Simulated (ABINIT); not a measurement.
# Rb (Im-3m): phonons and their coupling to the electrons, part 5 of 5

How strong is the electron-phonon coupling in Rb (Im-3m)?

ABINIT 10.8.3; DFT PBE, scalar-relativistic, plane waves, PseudoDojo norm-conserving pseudopotentials.

So far, electron-phonon coupling constant: step 10 (electron-phonon sums) 0.195. Also logarithmic mean frequency weighted by the coupling (K): step 10 32.6. The relaxed cell has a = 5.677 Å (conventional setting).

The database entry behind the starting cell lists a temperature near 78 K, so it need not match the best structure at ambient conditions.

## (11) Electron-phonon sums

The same sum with Gaussians of 0.14 eV shows how far λ hangs on the way of summing.

eph.abi reads:

```
# electron-phonon driver
optdriver 7
eph_task 1
getwfk_filepath "nscfo_WFK"
getddb_filepath "all_DDB"
getdvdb_filepath "all_DVDB"
ddb_ngqpt 4 4 4
eph_intmeth 1
eph_fsmear 0.005
eph_fsewin 0.15
symdynmat 0
dipdip 0
dipquad 0
quadquad 0
ph_ngqpt 12 12 12
ph_nqshift 1
ph_qshift 0.0 0.0 0.0
ph_intmeth 1
ph_smear 3.0 meV
ph_ndivsm 8
ph_nqpath 6
ph_qpath 
    0.0 0.0 0.0
    0.5 -0.5 0.5
    0.0 0.0 0.5
    0.0 0.0 0.0
    0.25 0.25 0.25
    0.5 -0.5 0.5
prtphdos 0

# basis, mesh and filling
ecut 20.0
ngkpt 24 24 24
nshiftk 1
shiftk 0.0 0.0 0.0
istwfk *1
occopt 7
tsmear 0.01
nband 10
nstep 100
diemac 1000000.0
prtebands 0
prtgsr 0

# cell and atoms
acell 9.290120454 9.290120454 9.290120454
rprim 
    -0.5773502692 0.5773502692 0.5773502692
    0.5773502692 -0.5773502692 0.5773502692
    0.5773502692 0.5773502692 -0.5773502692
ntypat 1
znucl 37
natom 1
typat 1
xred 
    0.0 0.0 0.0
pp_dirpath "./pseudo"
pseudos "Rb.upf"
```

Run with:

```bash
$ OMP_NUM_THREADS=1 mpirun -n 4 abinit eph.abi > eph.log
```

eph.abo, the main output file:

```text
[banners, grids, parts of the stress and lines that vanish by symmetry left out]
- input  file    -> eph.abi
- output file    -> eph.abo
- root for input  files -> ephi
- root for output files -> epho

 Symmetries : space group Im -3 m (#229); Bravais cI (body-center cubic)
================================================================================
 Values of the parameters that define the memory need of the present run
     intxc =       0    ionmov =       0      iscf =       7    lmnmax =       7
     lnmax =       7     mgfft =      40  mpssoang =       4    mqgrid =    3001
     natom =       1  nloc_mem =       1    nspden =       1   nspinor =       1
    nsppol =       1      nsym =      48    n1xccc =    2501    ntypat =       1
    occopt =       7   xclevel =       2
-    mband =          10        mffmem =           1         mkmem =         104
       mpw =        2659          nfft =       64000          nkpt =         413
================================================================================
================================================================================

--------------------------------------------------------------------------------
------------- Echo of variables that govern the present computation ------------
--------------------------------------------------------------------------------
-
- outvars: echo of selected default values
-   iomode0 =  0 , fftalg0 =312 , wfoptalg0 =  0
-
- outvars: echo of global parameters not present in the input file
-  max_nthreads =    1
-
 -outvars: echo values of preprocessed input variables --------
            acell      9.2901204540E+00  9.2901204540E+00  9.2901204540E+00 Bohr
              amu      8.54678000E+01
        ddb_ngqpt        4    4    4
           dipdip           0
          dipquad           0
             ecut      2.00000000E+01 Hartree
       eph_fsewin      1.50000000E-01 Hartree
       eph_fsmear      5.00000000E-03 Hartree
      eph_intmeth           1
-          fftalg         312
           istwfk        1    0    0    0    0    0    0    0    0    0
                         0    0    1    0    0    0    0    0    0    0
                         0    0    0    0    0    0    0    0    0    0
                         0    0    0    0    0    0    0    0    0    0
                         0    0    0    0    0    0    0    0    0    0
                       outvar_i_n : Printing only first  50 k-points.
              ixc     -101130
              kpt      0.00000000E+00  0.00000000E+00  0.00000000E+00
                       4.16666667E-02  0.00000000E+00  0.00000000E+00
                       8.33333333E-02  0.00000000E+00  0.00000000E+00
                       1.25000000E-01  0.00000000E+00  0.00000000E+00
                       [...]
                       outvar_i_n : Printing only first  50 k-points.
         kptrlatt       24    0    0      0   24    0      0    0   24
          kptrlen      2.22962891E+02
P           mkmem         104
            natom           1
            nband          10
            ngfft          40      40      40
             nkpt         413
            nstep         100
             nsym          48
           ntypat           1
              occ      2.000000  2.000000  2.000000  2.000000  1.000000  0.000000
                       0.000000  0.000000  0.000000  0.000000
                       2.000000  2.000000  2.000000  2.000000  1.000000  0.000000
                       0.000000  0.000000  0.000000  0.000000
                       [...]
                       prtocc : prtvol=0, do not print more k-points.
           occopt           7
        optdriver           7
       ph_intmeth        1
        ph_ndivsm           8
         ph_ngqpt       12   12   12
        ph_nqpath           6
         ph_smear      1.10247967E-04 Hartree
        prtebands           0
           prtgsr           0
         prtphdos           0
         quadquad           0
            rprim     -5.7735026920E-01  5.7735026920E-01  5.7735026920E-01
                       5.7735026920E-01 -5.7735026920E-01  5.7735026920E-01
                       5.7735026920E-01  5.7735026920E-01 -5.7735026920E-01
          spgroup         229
        symdynmat        0
           symrel      1  0  0   0  1  0   0  0  1      -1  0  0   0 -1  0   0  0 -1
                      -1 -1 -1   0  0  1   0  1  0       1  1  1   0  0 -1   0 -1  0
                       0  1  0   1  0  0  -1 -1 -1       0 -1  0  -1  0  0   1  1  1
                       0  0  1  -1 -1 -1   1  0  0       0  0 -1   1  1  1  -1  0  0
                       [...]
            typat      1
              wtk        0.00007    0.00087    0.00087    0.00087    0.00087    0.00087
                         0.00087    0.00087    0.00087    0.00087    0.00087    0.00087
                         0.00043    0.00174    0.00347    0.00347    0.00347    0.00347
                         0.00347    0.00347    0.00347    0.00347    0.00347    0.00347
                       [...]
                       outvars : Printing only first  50 k-points.
            znucl       37.00000

================================================================================

 chkinp: Checking input parameters for consistency.

================================================================================
== DATASET  1 ==================================================================
-   mpi_nproc: 4, omp_nthreads: 1 (-1 if OMP is not activated)

--- !DatasetInfo
iteration_state: {dtset: 1, }
dimensions: {natom: 1, nkpt: 413, mband: 10, nsppol: 1, nspinor: 1, nspden: 1, mpw: 2659, }
cutoff_energies: {ecut:  20.0, pawecutdg:  -1.0, }
electrons: {nelect:   9.00000000E+00, charge:   0.00000000E+00, occopt:   7.00000000E+00, tsmear:   1.00000000E-02, }
meta: {optdriver: 7, eph_task: 1, }
...

 mkfilename: getwfk from: nscfo_WFK

 mkfilename: getddb from: all_DDB

 mkfilename: getdvdb from: all_DVDB

- Reading GS states from WFK file: nscfo_WFK
- Reading DDB from file: all_DDB
- Reading DVDB from file: all_DVDB

  ==== Info on the Cryst% object ====
 Real(R)+Recip(G) space primitive vectors, cartesian coordinates (Bohr,Bohr^-1):
 R(1)= -5.3636535  5.3636535  5.3636535  G(1)=  0.0000000  0.0932200  0.0932200
 R(2)=  5.3636535 -5.3636535  5.3636535  G(2)=  0.0932200  0.0000000  0.0932200
 R(3)=  5.3636535  5.3636535 -5.3636535  G(3)=  0.0932200  0.0932200  0.0000000
 Unit cell volume ucvol=  6.1722306E+02 bohr^3
 Angles (23,13,12)=  1.09471221E+02  1.09471221E+02  1.09471221E+02 degrees
 Time-reversal symmetry is present
 Reduced atomic positions [iatom, xred, symbol]:
    1)    0.0000000  0.0000000  0.0000000  Rb

 DDB file with 8 blocks has been read.
- Cannot find dielectric tensor and Born effective charges in DDB file: all_DDB
 Values initialized with zeros.
- Cannot find quadrupole tensor in DDB file: all_DDB
 Values initialized with zeros.
       Homogeneous q point set in the B.Z.
 Grid q points  :       64
  1)   0.00000000E+00  0.00000000E+00  0.00000000E+00
  2)   2.50000000E-01  0.00000000E+00  0.00000000E+00
  3)   5.00000000E-01  0.00000000E+00  0.00000000E+00
  4)  -2.50000000E-01  0.00000000E+00  0.00000000E+00
  5)   0.00000000E+00  2.50000000E-01  0.00000000E+00
  6)   2.50000000E-01  2.50000000E-01  0.00000000E+00
  7)   5.00000000E-01  2.50000000E-01  0.00000000E+00
  8)  -2.50000000E-01  2.50000000E-01  0.00000000E+00
  9)   0.00000000E+00  5.00000000E-01  0.00000000E+00
 10)   2.50000000E-01  5.00000000E-01  0.00000000E+00
 11)   5.00000000E-01  5.00000000E-01  0.00000000E+00
 12)  -2.50000000E-01  5.00000000E-01  0.00000000E+00
 13)   0.00000000E+00 -2.50000000E-01  0.00000000E+00
 14)   2.50000000E-01 -2.50000000E-01  0.00000000E+00
[...]
58)   2.50000000E-01  5.00000000E-01 -2.50000000E-01
 59)   5.00000000E-01  5.00000000E-01 -2.50000000E-01
 60)  -2.50000000E-01  5.00000000E-01 -2.50000000E-01
 61)   0.00000000E+00 -2.50000000E-01 -2.50000000E-01
 62)   2.50000000E-01 -2.50000000E-01 -2.50000000E-01
 63)   5.00000000E-01 -2.50000000E-01 -2.50000000E-01
 64)  -2.50000000E-01 -2.50000000E-01 -2.50000000E-01

 The interatomic forces have been obtained

--- Pseudopotential description ------------------------------------------------
- pspini: atom type   1  psp file is ./pseudo/Rb.upf

   3.05146072E+02                                ecore*ucvol(ha*bohr**3)
--------------------------------------------------------------------------------

 Linear tetrahedron method.
 Mesh step:  10.0 (meV) with npts: 3831
 From emin: -31.3 to emax:   7.0 (eV)
 Number of k-points in the IBZ: 413
 Fermi level:   4.76265084E-01 (eV)
 Total electron DOS at Fermi level in states/eV:   9.11139440E-01
 Total number of electrons at eF:    9.0

- Writing electron DOS to file: epho_EDOS

 ==== Fermi surface info ====
 FS integration done with gaussian method and broadening:  0.1 (meV)
 Total number of k-points in the full mesh: 13824
 For spin: 1
    Number of BZ k-points close to the Fermi surface: 13824 [100.0 %]
    Maximum number of bands crossing the Fermi level: 5
    min band: 5
    Max band: 9

 q-point =    0.000000E+00    0.000000E+00    0.000000E+00
 Mode number    Frequency (Ha)  Linewidth (Ha)  Lambda(q,n)
    1        0.000000E+00    0.000000E+00    0.000000E+00
    2        0.000000E+00    0.000000E+00    0.000000E+00
    3        0.000000E+00    0.000000E+00    0.000000E+00

 q-point =    2.500000E-01    0.000000E+00    0.000000E+00
 Mode number    Frequency (Ha)  Linewidth (Ha)  Lambda(q,n)
    1        3.001889E-05    1.147591E-08    1.634980E-01
    2        9.586523E-05    1.787834E-08    2.497582E-02
    3        1.504801E-04    2.298589E-07    1.303220E-01

 q-point =    5.000000E-01    0.000000E+00    0.000000E+00
 Mode number    Frequency (Ha)  Linewidth (Ha)  Lambda(q,n)
    1        4.128454E-05    3.798628E-08    2.861321E-01
    2        1.362548E-04    4.577485E-08    3.165466E-02
    3        2.152797E-04    2.974275E-07    8.239287E-02

 q-point =    2.500000E-01    2.500000E-01    0.000000E+00
 Mode number    Frequency (Ha)  Linewidth (Ha)  Lambda(q,n)
    1        8.210723E-05    3.683780E-08    7.015289E-02
    2        1.501978E-04    5.648932E-08    3.214799E-02
    3        1.971411E-04    2.137898E-07    7.062316E-02

 q-point =    2.500000E-01    2.500000E-01    2.500000E-01
 Mode number    Frequency (Ha)  Linewidth (Ha)  Lambda(q,n)
[...]
q-point =   -2.500000E-01    2.500000E-01    2.500000E-01
 Mode number    Frequency (Ha)  Linewidth (Ha)  Lambda(q,n)
[...]
3        1.514342E-04    2.069292E-07    1.158479E-01

 q-point =    5.000000E-01    5.000000E-01    2.500000E-01
 Mode number    Frequency (Ha)  Linewidth (Ha)  Lambda(q,n)
    1        1.391858E-04    4.457842E-08    2.954267E-02
    2        1.714001E-04    4.387403E-08    1.917344E-02
    3        2.072160E-04    1.600941E-07    4.786776E-02

 q-point =    5.000000E-01    5.000000E-01    5.000000E-01
 Mode number    Frequency (Ha)  Linewidth (Ha)  Lambda(q,n)
    1        2.009803E-04    5.747692E-08    1.826843E-02
    2        2.009803E-04    5.747692E-08    1.826843E-02
    3        2.009803E-04    5.747695E-08    1.826843E-02

 lambda=   0.2021

== END DATASET(S) ==============================================================
================================================================================

 -outvars: echo values of variables after computation
            acell      9.2901204540E+00  9.2901204540E+00  9.2901204540E+00 Bohr
           etotal      0.0000000000E+00
            fcart      0.0000000000E+00  0.0000000000E+00  0.0000000000E+00
           strten      0.0000000000E+00  0.0000000000E+00  0.0000000000E+00
================================================================================
```

The job ended after 7.6 min (4 MPI ranks of Intel Xeon Platinum 8488C (Sapphire Rapids), shared host).

Read from the output:

| Item | Value |
| --- | --- |
| electron-phonon coupling constant | 0.2021 |
| logarithmic mean frequency weighted by the coupling | 30.5 K |

Couplings of single modes at the solved wavevectors; frequencies and widths converted from Hartree. Mode couplings:

```
  q (fractions)  mode  frequency (cm⁻¹)  lambda  linewidth (GHz)
       0.25 0 0     1               6.6  0.1635             0.08
       0.25 0 0     2                21   0.025             0.12
       0.25 0 0     3                33  0.1303             1.51
        0.5 0 0     1               9.1  0.2861             0.25
        0.5 0 0     2              29.9  0.0317              0.3
        0.5 0 0     3              47.2  0.0824             1.96
    0.25 0.25 0     1                18  0.0702             0.24
    0.25 0.25 0     2                33  0.0321             0.37
    0.25 0.25 0     3              43.3  0.0706             1.41
 0.25 0.25 0.25     1              35.2  0.0534             0.71
 0.25 0.25 0.25     2              35.2  0.0534             0.71
 0.25 0.25 0.25     3              35.2  0.0534             0.71
-0.25 0.25 0.25     1              30.4  0.0274             0.27
-0.25 0.25 0.25     2              30.4  0.0274             0.27
-0.25 0.25 0.25     3              33.2  0.1158             1.36
   0.5 0.5 0.25     1              30.5  0.0295             0.29
   0.5 0.5 0.25     2              37.6  0.0192             0.29
   0.5 0.5 0.25     3              45.5  0.0479             1.05
    0.5 0.5 0.5     1              44.1  0.0183             0.38
    0.5 0.5 0.5     2              44.1  0.0183             0.38
    0.5 0.5 0.5     3              44.1  0.0183             0.38
```

ω_log is not in the output file: it is worked out here from the mode couplings with the weights of the stars. The run also writes an interpolated α²F; it is smeared by 3 meV, which distorts soft spectra, and is not used here.

λ sums to 0.20 on the q mesh, where the acoustic modes at Γ count as zero, against 0.19 by tetrahedra; the strongest single coupling, 0.29, is that of mode 1 at q = (0.5 0 0).

## (12) Electron-phonon sums

The same sum with Gaussians of 0.27 eV shows how far λ hangs on the way of summing.

Edit eph.abi of step 11 so:

```diff
@@ -8,3 +8,3 @@
 eph_intmeth 1
-eph_fsmear 0.005
+eph_fsmear 0.01
 eph_fsewin 0.15
```

eph.abo, the main output file:

```text
[banners, grids, parts of the stress and lines that vanish by symmetry left out]
- input  file    -> eph.abi
- output file    -> eph.abo
- root for input  files -> ephi
[...]
Symmetries : space group Im -3 m (#229); Bravais cI (body-center cubic)
[...]
mpw =        2659          nfft =       64000          nkpt =         413
[...]
== DATASET  1 ==================================================================
[...]
cutoff_energies: {ecut:  20.0, pawecutdg:  -1.0, }
[...]
Total number of k-points in the full mesh: 13824
[...]
lambda=   0.1974
[...]
fcart      0.0000000000E+00  0.0000000000E+00  0.0000000000E+00
           strten      0.0000000000E+00  0.0000000000E+00  0.0000000000E+00
================================================================================

[key lines of the parts left out:]
Fermi level:   4.76265084E-01 (eV)
```

Run time: 8.7 min. Hardware: 4 MPI ranks; 35 min of CPU time.

Read from the output:

```
electron-phonon coupling constant                   : 0.1974
logarithmic mean frequency weighted by the coupling : 29.9 K
```

Couplings of single modes at the solved wavevectors; frequencies and widths converted from Hartree. Mode couplings:

```
  q (fractions)  mode  frequency (cm⁻¹)  lambda  linewidth (GHz)
       0.25 0 0     1               6.6  0.2074              0.1
       0.25 0 0     2                21  0.0302             0.14
       0.25 0 0     3                33  0.1236             1.43
        0.5 0 0     1               9.1  0.2137             0.19
        0.5 0 0     2              29.9   0.022             0.21
        0.5 0 0     3              47.2  0.0804             1.91
    0.25 0.25 0     1                18  0.0566              0.2
    0.25 0.25 0     2                33  0.0332             0.38
    0.25 0.25 0     3              43.3  0.0702              1.4
 0.25 0.25 0.25     1              35.2  0.0527              0.7
 0.25 0.25 0.25     2              35.2  0.0527              0.7
 0.25 0.25 0.25     3              35.2  0.0527              0.7
-0.25 0.25 0.25     1              30.4  0.0268             0.26
-0.25 0.25 0.25     2              30.4  0.0268             0.26
-0.25 0.25 0.25     3              33.2  0.1134             1.33
   0.5 0.5 0.25     1              30.5  0.0317             0.31
   0.5 0.5 0.25     2              37.6  0.0203             0.31
   0.5 0.5 0.25     3              45.5   0.047             1.03
    0.5 0.5 0.5     1              44.1  0.0188             0.39
    0.5 0.5 0.5     2              44.1  0.0188             0.39
    0.5 0.5 0.5     3              44.1  0.0188             0.39
```

ω_log is not in the output file: it is worked out here from the mode couplings with the weights of the stars. The run also writes an interpolated α²F; it is smeared by 3 meV, which distorts soft spectra, and is not used here.

λ sums to 0.20 on the q mesh, where the acoustic modes at Γ count as zero, against 0.19 by tetrahedra; the strongest single coupling, 0.21, is that of mode 1 at q = (0.5 0 0).

## (13) The ways of summing compared

On a dense enough mesh, tetrahedra and narrow Gaussians give the same coupling.

λ by way of summing:

```
Fermi-surface sums  lambda (q mesh)  ω_log (K)  CPU time (s)
        tetrahedra           0.1946       32.6         564.7
 Gaussian 0.005 Ha           0.2021       30.5          1834
  Gaussian 0.01 Ha           0.1974       29.9          2097
```

An estimate of Tc was made after this but is left out, as negligible.

On the q mesh λ spans 0.19 to 0.20, so the totals agree within 4 %; the q mesh is not tested by this.

## (14) Summary of results

* space group after relaxation: Im-3m
* volume per atom: 91.5 Å³
* q mesh: 4×4×4
* lowest mode on the q mesh (acoustic ones at the zone centre apart): 6.59 cm⁻¹
* zero-point energy per atom: 5.68 meV
* heat capacity at 300 K: 24.9 J/(mol atoms K)
* vibrational entropy at 300 K: 74.9 J/(mol atoms K)
* electron-phonon coupling constant: 0.195
* logarithmic mean frequency weighted by the coupling: 32.6 K
* density of states at the Fermi level: 0.911 states/eV/cell
* imaginary modes on the q mesh: none

The electron-phonon coupling of Rb (Im-3m) is weak, λ = 0.19 with ω_log = 33 K; the meshes were not tested. Rb (Im-3m) is dynamically stable on the 4×4×4 mesh; its spectrum reaches 47 cm⁻¹. These are harmonic frequencies at zero temperature: anharmonic shifts and linewidths and thermal expansion are left out. In a metal the frequencies hang on the k mesh and the smearing, most of all near Kohn anomalies.

[Host names and launcher messages were left out of these logs when they were recorded.]

[Logs are printed without paths, hosts, clocks, repeated set-up lines and the standing remarks that a program may print on its own settings, such as how far it seeks lower states.]

[Hosts, paths, dates, database ids (printed as entryN), source tags and the programs' standing remarks are cut or masked in the printed files.]
